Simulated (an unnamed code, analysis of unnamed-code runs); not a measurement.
# Migration in LiPF6 (R-3): Li_i by the interstitialcy path, charge +1, part 4 of 5

Wanted: path and barrier of a jump of Li in LiPF6 (R-3) at charge +1. The case: Li_i by the interstitialcy path, in a cell of 64 host atoms with 1 Li put in.

unnamed code; plane-wave PAW DFT, r2SCAN; nudged elastic band between two relaxed defect structures at fixed charge in a uniform background.

So far, barrier forward (eV): step 4 (nudged elastic band, charge +1) 0.455.

**5. Single point at the start point, PBEsol**

Three single points with PBEsol show how much the barrier depends on that choice; lattice and path are kept. The start is shown; top and end are run alike.

This step: plane-wave PAW DFT, PBEsol; single point of a defect supercell on a structure of the r2SCAN path.

Input file qp1.start.pbesol/input.yaml:

```yaml
crystal:
  lattice:
    - [4.84217186, 2.79562926, 8.42567687]
    - [-4.84217186, 2.79562926, 8.42567687]
    - [0.0, -5.59125843, 8.42567691]
  atoms:
    - { symbol: Li, position: [0.24659328, 0.24576263, 0.24640679] }
    - { symbol: P, position: [-0.00052471, -0.00136303, -0.00071661] }
    - { symbol: F, position: [0.33783659, 0.44218626, 0.11044898] }
[... 7 atom lines left out ...]
    - { symbol: F, position: [0.3401257, 0.43763716, 0.60641223] }
[... 5 atom lines left out ...]
    - { symbol: Li, position: [0.2394705, 0.77499538, 0.24165952] }
[... 2 atom lines left out ...]
    - { symbol: F, position: [0.43847843, 0.6057528, 0.33993398] }
    - { symbol: F, position: [0.11118286, 0.83626472, 0.44401047] }
[... 1 atom line left out ...]
    - { symbol: F, position: [0.38863205, 0.66103661, 0.06097436] }
    - { symbol: F, position: [0.1687282, 0.55274739, 0.39187319] }
[... 12 atom lines left out ...]
    - { symbol: F, position: [0.60660166, 0.33928025, 0.4382921] }
    - { symbol: F, position: [0.55356794, 0.3912264, 0.1685477] }
[... 11 atom lines left out ...]
    - { symbol: P, position: [0.49785658, 0.50238192, -0.00100188] }
[... 7 atom lines left out ...]
    - { symbol: P, position: [0.50114945, 0.50030487, 0.50095577] }
[... 6 atom lines left out ...]
    - { symbol: Li, position: [0.39183299, 0.39100566, 0.39164179] }
total_charge: 1
basis:
  ecutwfc: 420
  xc_grid: 2
hamiltonian:
  xc: pbesol
kpoints:
  mp_grid: { grid: [1, 1, 1], shift: [0.25, 0.25, 0.25] }
scf:
  occupations: { method: fixed }
  max_iter: 100
output:
  forces: true
  eigenvalues: true
checkpoint:
  write: "../qp1.start.pbesol.run"
  compress: false
  write_wavefunctions: false
  write_every: 100000
```

Run with:

```
> dft run input.yaml --threads 8 --pin off --max-ram 14131MiB --backend cpu --events-out ev --progress --plain --runs-dir out
```

Numbers of over 12 decimals in the logs are rounded to 6 here.

Output:

```text
[...]
Warning: at least one further symmetry operation maps every atom of the structure, as the run holds it, onto an atom to within 3.82e-5 (fractional), and is not used: no operation is sought that the atoms, as the run holds them, miss by more than 2.00e-5, [...]
[...]
Crystal: 65 atoms, lattice volume = 684.346 Å³
Basis set: ecut = 420 eV, 13379 PW (Γ), exchange–correlation on 144×144×144 points (8 copies of the dense FFT grid, shifted against one another)
Bands: 266, of which v1, the nominal top of the filled ones, is band 201 counted from 1 (200 counted from 0)
Symmetry: 1 space group operations
[...]
k-points: 1
[...]
SCF iter   1: F=—  HF=-46219.572166 eV  |F-HF|=—  |Δ(HF+E_count)|=         —  Δρ=8.00e-3  dr2=2.57e-1  ethr=1.77e-3  ⟨swp⟩=6.0  Hψ=1080  notcnv=0  defer=63
[...]
SCF iter   8: F=-46219.502722 eV  HF=-46219.502722 eV  |F-HF|=5.50e-9  |Δ(HF+E_count)|=   4.96e-8  Δρ=2.70e-6  dr2=2.89e-8  ethr=2.49e-11  ⟨swp⟩=17.0  Hψ=1230  notcnv=0
SCF 1 converged in 8 iterations: F = -46219.502722 eV  dr2 = 2.89e-8
[...]
SCF converged after 8 iterations
Free energy (F): -46219.502722 eV
[...]
Internal energy: -46219.502722 eV  (E = F + TS)
E sigma→0 (E₀):  -46219.502722 eV
Fermi energy:    0.432218 eV
[...]
--- Forces (eV/Å), atoms counted from 1 ---
  atom   1  Li     0.00003674     0.00002335    -0.01134002
  atom   2  P      0.00003714    -0.00010286     0.01394245
  [... 8 atoms left out ...]
  atom  11  F     -0.06504352    -0.15932647    -0.11549592
  [... 5 atoms left out ...]
  atom  17  Li    -0.01401003     0.00637647     0.00514443
  [... 2 atoms left out ...]
  atom  20  F     -0.10547114     0.13616124    -0.11553120
  atom  21  F      0.18136530     0.01562028    -0.12248594
  [... 1 atom left out ...]
  atom  23  F     -0.17723491    -0.02387025     0.12582069
  atom  24  F      0.04626190     0.14662688     0.11062214
  [... 12 atoms left out ...]
  atom  37  F      0.17062332     0.02329990    -0.11545830
  atom  38  F      0.10385778    -0.11321523     0.11057359
  [... 19 atoms left out ...]
  atom  58  P     -0.00026335    -0.00023648    -0.07309413
  [... 6 atoms left out ...]
  atom  65  Li     0.00004928    -0.00016209    -0.01765064
  max |Σ_I F_I| component: 1.77e-5 eV/Å
--- Band table (eV) ---
[...]
```

Wall time 4.7 s (8 threads of Arm Neoverse V2, shared host); peak memory 1.3 GiB.

This step gave:

```
free energy : -46219.5027 eV
```

**6. Barrier from single points, PBEsol**

Analysis of the runs above: barrier from PBEsol single points on the r2SCAN path.

It gives:

| Quantity | Value |
| --- | --- |
| barrier forward | 0.4162 eV |
| barrier backward | 0.4164 eV |
| end less start | -1.33e-4 eV |

This gives 0.416 eV against the band's 0.455 eV.

**7. Single point at the top of the path, r2SCAN**

A single point at the top of the band gives the levels near the gap and the populations there.

This step: plane-wave PAW DFT, r2SCAN; single point of a defect supercell on a structure of the r2SCAN path.

Input file qp1.top.probe/input.yaml:

```yaml
crystal:
  lattice:
    - [4.84217186, 2.79562926, 8.42567687]
    - [-4.84217186, 2.79562926, 8.42567687]
    - [0.0, -5.59125843, 8.42567691]
  atoms:
    - { symbol: Li, position: [0.250494, 0.24947022, 0.24984241] }
    - { symbol: P, position: [-0.00472519, -7.868e-05, -0.0044106] }
    - { symbol: F, position: [0.34219484, 0.44108639, 0.10215253] }
[... 7 atom lines left out ...]
    - { symbol: F, position: [0.34182195, 0.44700342, 0.59897245] }
[... 5 atom lines left out ...]
    - { symbol: Li, position: [0.13443663, 0.95721587, 0.21608169] }
[... 2 atom lines left out ...]
    - { symbol: F, position: [0.45405926, 0.61560973, 0.33562747] }
    - { symbol: F, position: [0.10672485, 0.83922777, 0.45090577] }
[... 1 atom line left out ...]
    - { symbol: F, position: [0.3948071, 0.65693166, 0.05421345] }
    - { symbol: F, position: [0.151038, 0.56371505, 0.39567249] }
[... 1 atom line left out ...]
    - { symbol: P, position: [-0.00858371, 0.5001965, 0.50545043] }
[... 10 atom lines left out ...]
    - { symbol: F, position: [0.6126059, 0.34198867, 0.43935909] }
    - { symbol: F, position: [0.55648843, 0.39007694, 0.16236826] }
[... 19 atom lines left out ...]
    - { symbol: P, position: [0.50554834, 0.50051238, 0.50339833] }
[... 6 atom lines left out ...]
    - { symbol: Li, position: [0.37019982, 0.52969599, 0.2911864] }
total_charge: 1
basis:
  ecutwfc: 500
  xc_grid: 2
hamiltonian:
  xc: r2scan
kpoints:
  mp_grid: { grid: [1, 1, 1], shift: [0.25, 0.25, 0.25] }
scf:
  occupations: { method: fixed }
  max_iter: 100
output:
  forces: true
  eigenvalues: true
  eigenstates: { localisation: true }
  populations: true
  write_density: true
  write_potential: true
  volumetric_format: npy
  elf: true
checkpoint:
  write: "../qp1.top.probe.run"
  compress: false
  write_wavefunctions: false
  write_every: 100000
```

Output:

```text
[...]
Crystal: 65 atoms, lattice volume = 684.346 Å³
Basis set: ecut = 500 eV, 17359 PW (Γ), exchange–correlation on 150×150×150 points (8 copies of the dense FFT grid, shifted against one another)
Bands: 266, of which v1, the nominal top of the filled ones, is band 201 counted from 1 (200 counted from 0)
Symmetry: 1 space group operations
[...]
k-points: 1
[...]
SCF iter   1: F=—  HF=-46843.213580 eV  |F-HF|=—  |Δ(HF+E_count)|=         —  Δρ=1.42e-2  dr2=1.13e0  dr2_τ=3.53e0  ethr=1.77e-3  ⟨swp⟩=6.0  Hψ=1077  notcnv=0  defer=63
[...]
SCF iter   8: F=-46844.462624 eV  HF=-46844.462624 eV  |F-HF|=1.89e-8  |Δ(HF+E_count)|=   2.40e-7  Δρ=3.48e-6  dr2=4.89e-8  dr2_τ=4.40e-9  ethr=2.49e-11  ⟨swp⟩=25.0  Hψ=2640  notcnv=0
SCF 1 converged in 8 iterations: F = -46844.462624 eV  dr2 = 4.89e-8
[...]
SCF converged after 8 iterations
Free energy (F): -46844.462624 eV
[...]
[... 1 atom left out ...]
  atom  23  F     -0.00058285    -0.00015571     0.00103343
  atom  24  F      0.00007581     0.00054527     0.00029197
  [... 12 atoms left out ...]
  atom  37  F      0.00197189     0.00107412     0.00023940
  atom  38  F      0.00006560    -0.00333427     0.00307710
  [... 19 atoms left out ...]
  atom  58  P     -0.00422567    -0.00149698     0.00598974
  [... 6 atoms left out ...]
  atom  65  Li     0.00271874    -0.00187395     0.00143402
  max |Σ_I F_I| component: 2.60e-4 eV/Å
--- Band table (eV) ---
[...]
--- Löwdin populations: 65 sites ---
  site symbol       q [e]
     0     Li      2.2235
     1      P      2.4763
  [... 8 atoms left out ...]
    10      F      7.4722
  [... 5 atoms left out ...]
    16     Li      2.2015
  [... 2 atoms left out ...]
    19      F      7.4807
    20      F      7.4670
  [... 1 atom left out ...]
    22      F      7.4657
    23      F      7.4927
  [... 12 atoms left out ...]
    36      F      7.4770
    37      F      7.5009
  [... 19 atoms left out ...]
    57      P      2.4774
  [... 6 atoms left out ...]
    64     Li      2.2023
  spilling = 0.008956 (of n_electrons = 402.000000)
[key lines of the parts left out:]
Fermi energy:    -0.150968 eV
```

Wall time 12 s (8 threads); peak memory 1.8 GiB.

Read from the output:

```yaml
free_energy: -46844.4626 eV
```

States next to the filling edge at the first k-point, on the run's own zero (eigenstates.tsv). The participation number counts the atoms that a state is spread over, of 65; bands count from 0.

```csv
spin,band,energy (eV),occupation,participation,largest share on,share
both,195,-0.233,2.00,20.3,F54,0.07
both,196,-0.214,2.00,18.1,F55,0.09
both,197,-0.184,2.00,9.1,F53,0.16
both,198,-0.178,2.00,10.7,F60,0.16
both,199,-0.166,2.00,16.4,F27,0.10
both,200,-0.151,2.00,19.1,F32,0.10
both,201,9.071,0.00,58.9,P10,0.04
both,202,9.980,0.00,24.7,P10,0.11
both,203,10.242,0.00,36.2,P58,0.08
both,204,10.395,0.00,31.6,P42,0.08
both,205,10.470,0.00,24.4,P26,0.11
```

Under r2SCAN at one point at (¼, ¼, ¼), the highest filled state is spread over 19 of 65 atoms, and the lowest empty one, 9.22 eV above it, is spread over 59 of 65 atoms.

Löwdin populations of the atoms near the centre, and their excess over far atoms of the same element, which can also hold differences between inequivalent host sites (the log counts sites from 0):

```csv
atom,distance from the centre (Å),electrons,excess
Li65,0.56,2.202,-0.025
F24,1.55,7.493,0.024
F20,1.63,7.481,0.012
F23,2.18,7.466,-0.003
F11,2.40,7.472,0.003
F38,2.47,7.501,0.032
P58,2.78,2.477,0.005
F21,2.81,7.467,-0.002
```

Valence density in the ac plane at fractional y = 0.575, through the centre, with atoms of F and Li within 0.45 Å of it. It is the smooth field of the valence electrons, not physical close to the nuclei.

Ten steps, logarithmic in the rise over the least value, from '0' (0 e/Å³) to '9' (11 e/Å³), each cell a mean:
```
3345420001233333444200012343
3467862001345434578620013555
5358985201367753589852014787
6335886310268974358863103699
6422454210136874224542101367
4310111100012453101121000124
1100000000000111100000000001
0000000001221000000000112210
0000000112343200000001124431
1000001112355420000001124553
2100000122345531000001123554
3222100012234443221000112344
3455420001234334455310013343
3468862001245544589741024564
4358985201257753479962024787
6335885212247874246763113698
6311343235535775212332101367
3210011115642343100111000023
1000000001321011000000000000
0000000001221000000000012210
0000000012343200000000123432
1000000112455310000001124554
3100000112355531000001123555
3221000011234432210000112344
```
Columns run along a (10.1 Å), rows up along c (10.1 Å). Atoms in or near the plane, at fractional coordinates: F at (0.45, 0.34), F at (0.15, 0.40), F at (0.45, 0.83), F at (0.16, 0.89), F at (0.93, 0.34), F at (0.67, 0.40), F at (0.94, 0.84), F at (0.67, 0.89), Li at (0.37, 0.29).

Electrostatic potential energy in the ac plane at fractional y = 0.575, through the centre, with atoms of F and Li within 0.45 Å of it. With pseudopotentials it is smooth inside the atoms' cores, unlike the true potential.

Ten even steps from '0' (-38 eV) to '9' (10 eV), each cell a mean:
```
1577899999862015778999998620
2541269999974214512699998643
5661006999931246610169998301
3886214999950037862149999500
3899878999984127998779999852
8999999999999879999999999998
9999999999999999999999999999
9999999999999999999999999999
9999999999888999999999998899
9999999999866899999999987568
8999999998864578999999987546
5799999999852137899999987411
2666899999873004757999998610
3530169999975324500489998533
6750017888851146720049997202
4886215877872027884248999400
5999988864477337999999999963
9999999975358889999999999999
9999999997668999999999999999
9999999999888999999999999999
9999999999888999999999998899
9999999999856899999999998568
8999999998854689999999997546
5799999999752258999999997522
```
Columns run along a (10.1 Å; values clipped at the 3rd and 97th percentile), rows up along c (10.1 Å). Atoms in or near the plane, at fractional coordinates: F at (0.45, 0.34), F at (0.15, 0.40), F at (0.45, 0.83), F at (0.16, 0.89), F at (0.93, 0.34), F at (0.67, 0.40), F at (0.94, 0.84), F at (0.67, 0.89), Li at (0.37, 0.29).

ELF in the ac plane at fractional y = 0.575, through the centre, with atoms of F and Li within 0.45 Å of it. It is the smooth field of the valence electrons, not physical close to the nuclei.

Values, 13 rows by 16 columns, each cell a mean:
```
0.30 0.65 0.72 0.39 0.03 0.10 0.37 0.42 0.29 0.63 0.73 0.38 0.03 0.16 0.44 0.45
0.48 0.49 0.70 0.76 0.26 0.25 0.76 0.72 0.50 0.51 0.70 0.76 0.25 0.30 0.77 0.71
0.75 0.21 0.47 0.70 0.34 0.04 0.47 0.76 0.76 0.23 0.46 0.70 0.34 0.05 0.46 0.76
0.35 0.17 0.02 0.07 0.03 0.09 0.10 0.19 0.41 0.22 0.02 0.06 0.03 0.10 0.08 0.16
0.02 0.01 0.01 0.11 0.08 0.26 0.58 0.29 0.03 0.01 0.01 0.11 0.07 0.33 0.55 0.20
0.10 0.02 0.01 0.15 0.35 0.16 0.53 0.68 0.19 0.03 0.02 0.12 0.22 0.16 0.60 0.61
0.27 0.47 0.47 0.12 0.10 0.09 0.22 0.42 0.27 0.45 0.54 0.18 0.04 0.09 0.31 0.41
0.38 0.69 0.69 0.65 0.09 0.14 0.60 0.71 0.42 0.62 0.70 0.71 0.15 0.35 0.72 0.69
0.60 0.28 0.71 0.78 0.20 0.22 0.52 0.75 0.70 0.25 0.63 0.79 0.40 0.17 0.71 0.74
0.62 0.18 0.15 0.33 0.08 0.43 0.33 0.40 0.67 0.35 0.08 0.27 0.13 0.02 0.15 0.50
0.05 0.03 0.01 0.02 0.03 0.20 0.22 0.06 0.06 0.06 0.01 0.02 0.03 0.25 0.33 0.08
0.07 0.01 0.01 0.16 0.17 0.22 0.65 0.48 0.07 0.01 0.01 0.14 0.16 0.22 0.66 0.52
0.23 0.10 0.10 0.05 0.20 0.12 0.41 0.69 0.24 0.09 0.09 0.04 0.14 0.10 0.39 0.69
```
Columns run along a (10.1 Å), rows up along c (10.1 Å). Atoms in or near the plane, at fractional coordinates: F at (0.45, 0.34), F at (0.15, 0.40), F at (0.45, 0.83), F at (0.16, 0.89), F at (0.93, 0.34), F at (0.67, 0.40), F at (0.94, 0.84), F at (0.67, 0.89), Li at (0.37, 0.29).

The distance between the highest filled and the lowest empty level goes from 9.25 eV at the start to 9.22 eV at the top.

(Part 4 of 5 ends here.)

[Logs are printed without paths, hosts, clocks, repeated set-up lines and the standing remarks that a program may print on its own settings, such as how far it seeks lower states.]

[Hosts, paths, dates, database ids (printed as entryN), source tags and the programs' standing remarks are cut or masked in the printed files.]
